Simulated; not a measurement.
## YAl2 with a Y vacancy: spectral function in the small cell's zone

Wanted: the spectral function A(k,E) of YAl2 with a Y vacancy along the parent's path.

Main program and level: unnamed code; DFT, PBEsol, plane-wave PAW, default files, scalar-relativistic.

### Step 1. The host crystal

Symmetry: Fd-3m, No. 227, cubic system. The conventional cell has a = 7.849 Å, b = 7.849 Å, c = 7.849 Å, α = 90.00°, β = 90.00°, γ = 90.00°. Y has 12 Al at 3.25 Å and 4 Y at 3.40 Å nearest. Nearest to Al lie 6 Al at 2.77 Å and 6 Y at 3.25 Å. Farther neighbours are not listed.

### Step 2. The host crystal

The perfect host is the reference for the supercell.

Input file input.yaml:

```yaml
crystal:
  lattice:
    - [0.0, 3.9244367451, 3.9244367451]
    - [3.9244367451, 0.0, 3.9244367451]
    - [3.9244367451, 3.9244367451, 0.0]
  atoms:
    - { symbol: "Y", position: [0.0, 0.0, 0.0] }
    - { symbol: "Y", position: [0.25, 0.25, 0.25] }
    - { symbol: Al, position: [0.625, 0.625, 0.625] }
    - { symbol: Al, position: [0.125, 0.625, 0.625] }
    - { symbol: Al, position: [0.625, 0.625, 0.125] }
    - { symbol: Al, position: [0.625, 0.125, 0.625] }
kpoints:
  mp_grid: { grid: [6, 6, 6] }
scf:
  occupations: { method: fermi_dirac, width: 0.05 }
  n_extra_bands: 4
hamiltonian:
  xc: pbesol
  pseudopotentials: { kind: paw }
output:
  forces: true
  stress: true
```

The run is started by

```console
> dft run input.yaml --threads 4 --pin off --max-ram 10240MiB --backend cpu --events-out ev --progress --plain --runs-dir out
```

Numbers of over 12 decimals in the logs are rounded to 6 here.

Log:

```text
scf.n_extra_bands = 4 over 17 filled bands (N_el = 34.0): the run solves 21 bands
Engine: dft, x86_64-unknown-linux-gnu
Pseudopotentials: kind: paw
Pseudopotential: Y, paw, valence charge 11, recommended cutoff 420 eV (normal), Y.paw
Pseudopotential: Al, paw, valence charge 3, recommended cutoff 420 eV (normal), Al.paw
Functional definition: PBEsol
  exchange = pbesol_x
  correlation = pbesol_c
Crystal: 6 atoms, lattice volume = 120.882 Å³
Basis set: ecut = 420 eV, 2421 PW (Γ), exchange–correlation on 80×80×80 points (8 copies of the dense FFT grid, shifted against one another)
Bands: 21, of which v1, the nominal top of the filled ones, is band 17 counted from 1 (16 counted from 0)
Symmetry: 48 space group operations
Space group: Fd-3m (ITA 227), of the structure as read, at distance tolerance 4.9e-5 Å
k-points: 16 of 216
Non-local potential: Y, projectors of the file, l = 0: 3, l = 1: 2, l = 2: 2, l = 3: 1
Non-local potential: Al, projectors of the file, l = 0: 2, l = 1: 2, l = 2: 1
PAW form: soft (Blöchl's): semilocal exchange-correlation on the pseudo side does not see the compensation charge
PAW frozen core: Y, regenerated for the run's functional, and the local potential with it (the file was generated under x = pbe(κ = 0.804, μ = 0.219515), c = pbe(β = 0.066725))
PAW frozen core: Al, regenerated for the run's functional, and the local potential with it (the file was generated under x = pbe(κ = 0.804, μ = 0.219515), c = pbe(β = 0.066725))
PAW one-centre angular grid: Y, 590 points (default); XC on 64 Gauss nodes
PAW one-centre angular grid: Al, 110 points (default); XC on 64 Gauss nodes
Initial density: superposition of atomic densities (neutral atoms: chi_scale 0, normalization atom), corrected by the library's trained network
Initial wavefunctions: pseudopotential atomic-orbital guess
Functional: x = pbesol(κ = 0.804, μ = 0.123457), c = pbesol(β = 0.046)
SCF iter   1: F=—  HF=-9691.659527 eV  |F-HF|=—  |Δ(HF+E_count)|=         —  Δρ=2.42e-3  dr2=7.11e-3  ethr=1.77e-3  ⟨swp⟩=6.2  Hψ=1678  notcnv=0
preconditioner: auto → none  [insulator: Δε(μ)=0.147 eV  Ē_g=4.584 eV  σ=0.050 eV  W_gap=0.55  n_scr=14 (ndim 8)  ℏωp=14.3 eV  f_vac=0.000  D(μ)=4.02/eV (n_scr^D=26)  ε∞_Penn≈10.8]
SCF iter   2: F=—  HF=-9691.660001 eV  |F-HF|=—  |Δ(HF+E_count)|=   4.74e-4  Δρ=1.28e-3  dr2=2.83e-3  ethr=2.09e-5  ⟨swp⟩=2.1  Hψ=591  notcnv=0
SCF iter   3: F=—  HF=-9691.659547 eV  |F-HF|=—  |Δ(HF+E_count)|=   4.54e-4  Δρ=7.58e-4  dr2=6.75e-4  ethr=8.34e-6  ⟨swp⟩=2.0  Hψ=479  notcnv=0
SCF iter   4: F=—  HF=-9691.659509 eV  |F-HF|=—  |Δ(HF+E_count)|=   3.89e-5  Δρ=3.23e-4  dr2=1.36e-4  ethr=1.98e-6  ⟨swp⟩=1.0  Hψ=336  notcnv=0
SCF iter   5: F=—  HF=-9691.659497 eV  |F-HF|=—  |Δ(HF+E_count)|=   1.18e-5  Δρ=7.35e-5  dr2=8.61e-6  ethr=4.01e-7  ⟨swp⟩=1.9  Hψ=384  notcnv=0
SCF iter   6: F=—  HF=-9691.659530 eV  |F-HF|=—  |Δ(HF+E_count)|=   3.33e-5  Δρ=1.00e-5  dr2=1.31e-7  ethr=2.53e-8  ⟨swp⟩=2.1  Hψ=463  notcnv=0
SCF iter   7: F=-9691.659530 eV  HF=-9691.659530 eV  |F-HF|=1.09e-10  |Δ(HF+E_count)|=   2.18e-8  Δρ=1.16e-6  dr2=1.20e-9  ethr=2.94e-10  ⟨swp⟩=3.9  Hψ=1023  notcnv=0
SCF 1 converged in 7 iterations: F = -9691.659530 eV  dr2 = 1.20e-9
  greatest PAW one-centre occupation: 0.992 electrons in one spin orbital (limit 2), on the Y atom at site 1 (counted from 0), in its partial waves of l = 0
SCF converged after 7 iterations
Free energy (F): -9691.659530 eV
Harris-Foulkes:  -9691.659530 eV  (|F-HF|=1.09e-10)
Internal energy: -9691.627406 eV  (E = F + TS)
E sigma→0 (E₀):  -9691.643468 eV
Entropy (-TS):   -0.032124 eV (-5.354 meV/atom)
Fermi energy:    9.201486 eV
--- Per-component energies (eV) ---
  E_band       = -179.510432
  E_kinetic    = 704.233582
  E_local      = -1337.201428  (includes V_loc(G=0)·N_el)
  E_nonlocal   = 144.615489
  E_hartree    = 474.006483
  E_xc         = -502.517842
  E_vxc        = -515.000221  (∫ρ·V_xc dr)
  E_paw        = -7366.339964  (= ΣΔE_a)
  E_vpaw       = -124.171609  (= ΣTr[D̂ρ^β])
  E_aug_tail   = -0.000005  (compensation charges beyond the density's cutoff)
  E_ewald      = -1808.797822
  E_core_change = 0.374102  (= ΣΔE_core)
  E_smearing   = -0.032124  (= −TS)
  E_closure    = 0.000000  (closes the sum)
  Σ components = -9691.659530   (vs F -9691.659530, Δ=0.00e0)
--- Forces (eV/Å), atoms counted from 1 ---
  atom   1  Y      0.00000000     0.00000000    -0.00000000
  atom   2  Y      0.00000000    -0.00000000     0.00000000
  atom   3  Al     0.00000000    -0.00000000    -0.00000000
  atom   4  Al     0.00000000    -0.00000000    -0.00000000
  atom   5  Al     0.00000000    -0.00000000     0.00000000
  atom   6  Al     0.00000000    -0.00000000    -0.00000000
  max |Σ_I F_I| component: 1.16e-18 eV/Å
--- Stress (GPa, compression-positive) ---
       -1.271573      -0.000000      -0.000000
        0.000000      -1.271573       0.000000
       -0.000000       0.000000      -1.271573
  P = ⅓ Tr σ = -1.2716 GPa (-12.716 kbar)
```

It took 0.76 s on 4 threads of Intel Xeon at 2.60GHz (Ice Lake), shared host; peak memory 0.49 GiB.

Reading the cycles: dr2 is the Hartree energy of the density residual (eV), the measure of convergence; HF is the Harris–Foulkes estimate of the energy, which meets the free energy F at convergence.

This step gave:

```
free energy             : -9691.6595 eV
energy at zero smearing : -9691.6435 eV
smearing term TS        : 0.03212 eV
Fermi energy            : 9.201 eV
symmetry operations     : 48
pressure                : -1.272 GPa
```

The run ends at a pressure of -1.27 GPa.

### Step 3. Relaxation

System of this step: Y7Al16. The cell holds 23 atoms: 7 Y and 16 Al. Cell: a = 7.849 Å, b = 7.849 Å, c = 7.849 Å, α = 90.0°, β = 90.0°, γ = 90.0°. It derives from YAl2. How the cell was made: vacancy; removed: Y. Nearest the centre at fractional (0.750, 0.750, 0.250): Al13 at 3.25 Å, Al12 at 3.25 Å, Al11 at 3.25 Å, Al15 at 3.25 Å, Al10 at 3.25 Å, Al20 at 3.25 Å, Al19 at 3.25 Å, Al18 at 3.25 Å.

Atoms near a foreign or missing neighbour move off the ideal sites, so they are relaxed first.

Input file input.yaml:

```yaml
crystal:
  lattice:
    - [7.8488734902, 0.0, 0.0]
    - [0.0, 7.8488734902, 0.0]
    - [0.0, 0.0, 7.8488734902]
  atoms:
    - { symbol: "Y", position: [0.0, 0.0, 0.0] }
    - { symbol: "Y", position: [0.5, 0.5, 0.0] }
    - { symbol: "Y", position: [0.5, 0.0, 0.5] }
    - { symbol: "Y", position: [0.0, 0.5, 0.5] }
    - { symbol: "Y", position: [0.25, 0.25, 0.25] }
    - { symbol: "Y", position: [0.75, 0.25, 0.75] }
    - { symbol: "Y", position: [0.25, 0.75, 0.75] }
    - { symbol: Al, position: [0.625, 0.625, 0.625] }
    - { symbol: Al, position: [0.125, 0.125, 0.625] }
    - { symbol: Al, position: [0.125, 0.625, 0.125] }
    - { symbol: Al, position: [0.625, 0.125, 0.125] }
    - { symbol: Al, position: [0.625, 0.375, 0.375] }
    - { symbol: Al, position: [0.125, 0.875, 0.375] }
    - { symbol: Al, position: [0.125, 0.375, 0.875] }
    - { symbol: Al, position: [0.625, 0.875, 0.875] }
    - { symbol: Al, position: [0.375, 0.375, 0.625] }
    - { symbol: Al, position: [0.875, 0.875, 0.625] }
    - { symbol: Al, position: [0.875, 0.375, 0.125] }
    - { symbol: Al, position: [0.375, 0.875, 0.125] }
    - { symbol: Al, position: [0.375, 0.625, 0.375] }
    - { symbol: Al, position: [0.875, 0.125, 0.375] }
    - { symbol: Al, position: [0.875, 0.625, 0.875] }
    - { symbol: Al, position: [0.375, 0.125, 0.875] }
kpoints:
  mp_grid: { grid: [4, 4, 4] }
scf:
  occupations: { method: fermi_dirac, width: 0.05 }
  n_extra_bands: 24
hamiltonian:
  xc: pbesol
  pseudopotentials: { kind: paw }
output:
  forces: true
relax:
  f_tol: 0.04
  max_steps: 40
```

Log:

```text
[...]
Crystal: 23 atoms, lattice volume = 483.528 Å³
Basis set: ecut = 420 eV, 9459 PW (Γ), exchange–correlation on 108×108×108 points (8 copies of the dense FFT grid, shifted against one another)
Bands: 87, of which v1, the nominal top of the filled ones, is band 63 counted from 1 (62 counted from 0)
Symmetry: 24 space group operations
[...]
k-points: 10 of 64 (time reversal used)
[...]
SCF iter   1: F=—  HF=-34968.760223 eV  |F-HF|=—  |Δ(HF+E_count)|=         —  Δρ=2.94e-3  dr2=1.55e-1  ethr=1.77e-3  ⟨swp⟩=6.8  Hψ=3890  notcnv=0  defer=18
[...]
SCF iter   6: F=-34968.738856 eV  HF=-34968.738855 eV  |F-HF|=7.97e-7  |Δ(HF+E_count)|=   1.16e-6  Δρ=1.44e-5  dr2=2.87e-6  ethr=1.71e-8  ⟨swp⟩=2.0  Hψ=2465  notcnv=0
SCF 1 converged in 6 iterations: F = -34968.738856 eV  dr2 = 2.87e-6
[...]
relax step   1: F+E_penalty+E_count = -34968.73885601 eV  Δ(F+E_penalty+E_count) = +0.000e0 eV  max|allowed force component| = 4.192e-1 eV/Å  Δτ_max = 0.0000 Å  (6 SCF iters, dr2 threshold 4.00e-5 eV, accepted)
[...]
iter 1 solved again at ethr=5.47e-4 eV; its pass at ethr=3.10e-3 eV (dr2=6.84e-1 eV) is discarded
[...]
SCF iter   5: F=-34969.122508 eV  HF=-34969.122509 eV  |F-HF|=9.25e-7  |Δ(HF+E_count)|=   8.56e-6  Δρ=1.93e-5  dr2=3.29e-6  ethr=8.79e-9  ⟨swp⟩=4.3  Hψ=2648  notcnv=0
SCF 2 converged in 5 iterations: F = -34969.122508 eV  dr2 = 3.29e-6
relax step   2: F+E_penalty+E_count = -34969.12250796 eV  Δ(F+E_penalty+E_count) = -3.837e-1 eV  max|allowed force component| = 8.557e-2 eV/Å  Δτ_max = 0.1950 Å  (5 SCF iters, dr2 threshold 1.10e-5 eV, accepted)
SCF iter   1: F=—  HF=-34969.147623 eV  |F-HF|=—  |Δ(HF+E_count)|=         —  Δρ=1.07e-3  dr2=1.43e-2  ethr=5.46e-4  ⟨swp⟩=3.6  Hψ=1746  notcnv=0  defer=91
[...]
SCF iter   7: F=-34969.145603 eV  HF=-34969.145603 eV  |F-HF|=4.50e-9  |Δ(HF+E_count)|=   4.91e-8  Δρ=1.19e-6  dr2=1.24e-8  ethr=8.00e-11  ⟨swp⟩=4.0  Hψ=2495  notcnv=0
SCF 3 converged in 7 iterations: F = -34969.145603 eV  dr2 = 1.24e-8
[...]
relax step   3: F+E_penalty+E_count = -34969.14560311 eV  Δ(F+E_penalty+E_count) = -2.310e-2 eV  max|allowed force component| = 2.813e-2 eV/Å  Δτ_max = 0.0349 Å  (7 SCF iters, accepted)
SCF converged after 7 iterations
Free energy (F): -34969.145603 eV
[...]
Internal energy: -34969.059921 eV  (E = F + TS)
E sigma→0 (E₀):  -34969.102762 eV
Entropy (-TS):   -0.085682 eV (-3.725 meV/atom)
Fermi energy:    8.436915 eV
[...]
--- Forces (eV/Å), atoms counted from 1 ---
  atom   1  Y     -0.01186967    -0.01186967     0.01186967
  atom   2  Y      0.01186967     0.01186967     0.01186967
  atom   3  Y      0.01186967    -0.01186967    -0.01186967
  atom   4  Y     -0.01186967     0.01186967    -0.01186967
  atom   5  Y      0.00000000    -0.00000000     0.00000000
  atom   6  Y      0.00000000    -0.00000000    -0.00000000
  atom   7  Y      0.00000000    -0.00000000     0.00000000
  atom   8  Al     0.02067983     0.02067983     0.00603785
  atom   9  Al    -0.02812871    -0.02812871    -0.02812871
  atom  10  Al     0.00603785     0.02067983     0.02067983
  atom  11  Al     0.02067983     0.00603785     0.02067983
  atom  12  Al     0.02067983    -0.00603785    -0.02067983
  atom  13  Al     0.00603785    -0.02067983    -0.02067983
  atom  14  Al    -0.02812871     0.02812871     0.02812871
  atom  15  Al     0.02067983    -0.02067983    -0.00603785
  atom  16  Al     0.02812871     0.02812871    -0.02812871
  atom  17  Al    -0.02067983    -0.02067983     0.00603785
  atom  18  Al    -0.02067983    -0.00603785     0.02067983
  atom  19  Al    -0.00603785    -0.02067983     0.02067983
  atom  20  Al    -0.00603785     0.02067983    -0.02067983
  atom  21  Al    -0.02067983     0.00603785    -0.02067983
  atom  22  Al    -0.02067983     0.02067983    -0.00603785
  atom  23  Al     0.02812871    -0.02812871     0.02812871
  max |Σ_I F_I| component: 1.39e-17 eV/Å
--- Relaxed structure (3 steps of the walk, 3 accepted, 0 SCFs on fresh bases) ---
  F+E_penalty+E_count = -34969.14560311 eV   max|allowed force component| = 2.813e-2 eV/Å
  atoms:
    - { symbol: Y, position: [-0.016044, -0.016044, 0.016044] }
    - { symbol: Y, position: [0.516044, 0.516044, 0.016044] }
    - { symbol: Y, position: [0.516044, -0.016044, 0.483956] }
    - { symbol: Y, position: [-0.016044, 0.516044, 0.483956] }
    - { symbol: Y, position: [0.25, 0.25, 0.25] }
    - { symbol: Y, position: [0.75, 0.25, 0.75] }
    - { symbol: Y, position: [0.25, 0.75, 0.75] }
    - { symbol: Al, position: [0.619985, 0.619985, 0.633510] }
    - { symbol: Al, position: [0.127335, 0.127335, 0.627335] }
    - { symbol: Al, position: [0.133510, 0.619985, 0.119985] }
    - { symbol: Al, position: [0.619985, 0.133510, 0.119985] }
    - { symbol: Al, position: [0.619985, 0.366490, 0.380015] }
    - { symbol: Al, position: [0.133510, 0.880015, 0.380015] }
    - { symbol: Al, position: [0.127335, 0.372665, 0.872665] }
    - { symbol: Al, position: [0.619985, 0.880015, 0.866490] }
    - { symbol: Al, position: [0.372665, 0.372665, 0.627335] }
    - { symbol: Al, position: [0.880015, 0.880015, 0.633510] }
    - { symbol: Al, position: [0.880015, 0.366490, 0.119985] }
    - { symbol: Al, position: [0.366490, 0.880015, 0.119985] }
    - { symbol: Al, position: [0.366490, 0.619985, 0.380015] }
    - { symbol: Al, position: [0.880015, 0.133510, 0.380015] }
    - { symbol: Al, position: [0.880015, 0.619985, 0.866490] }
    - { symbol: Al, position: [0.372665, 0.127335, 0.872665] }
```

Run time: 14 s. Hardware: 4 threads; peak memory 1.3 GiB.

This run has no spin polarisation although its electron count is odd.

The steps of the relaxation:

| step | energy less that of the first step (eV) | largest force component (eV/Å) |
| --- | --- | --- |
| 1 | 0.0000 | 0.4192 |
| 2 | -0.3837 | 0.0856 |
| 3 | -0.4067 | 0.0281 |

The run keeps the 24 symmetry operations that it works with, so distortions that break them were not tested.

The atoms that moved most (Å):

| atom | dx | dy | dz | length |
| --- | --- | --- | --- | --- |
| Y1 | -0.126 | -0.126 | 0.126 | 0.218 |
| Y3 | 0.126 | -0.126 | -0.126 | 0.218 |
| Y4 | -0.126 | 0.126 | -0.126 | 0.218 |
| Y2 | 0.126 | 0.126 | 0.126 | 0.218 |
| Al13 | 0.067 | 0.039 | 0.039 | 0.087 |
| Al12 | -0.039 | -0.067 | 0.039 | 0.087 |
| Al11 | -0.039 | 0.067 | -0.039 | 0.087 |
| Al10 | 0.067 | -0.039 | -0.039 | 0.087 |

This step gave:

| Quantity | Value |
| --- | --- |
| free energy | -34969.1456 eV |
| energy at zero smearing | -34969.1028 eV |
| smearing term TS | 0.08568 eV |
| Fermi energy | 8.437 eV |
| symmetry operations | 24 |

The relaxation ends 18 meV an atom lower, with a largest force component of 0.028 eV/Å.

[end of part 1 of 3]

[Logs are printed without paths, hosts, clocks, repeated set-up lines and the standing remarks that a program may print on its own settings, such as how far it seeks lower states.]

[Hosts, paths, dates, database ids (printed as entryN), source tags and the programs' standing remarks are cut or masked in the printed files.]

[Maps of the electrostatic potential energy from the program leave out the sawtooth potential of an applied field or a dipole correction, so their vacuum need not be flat; work functions include it.]
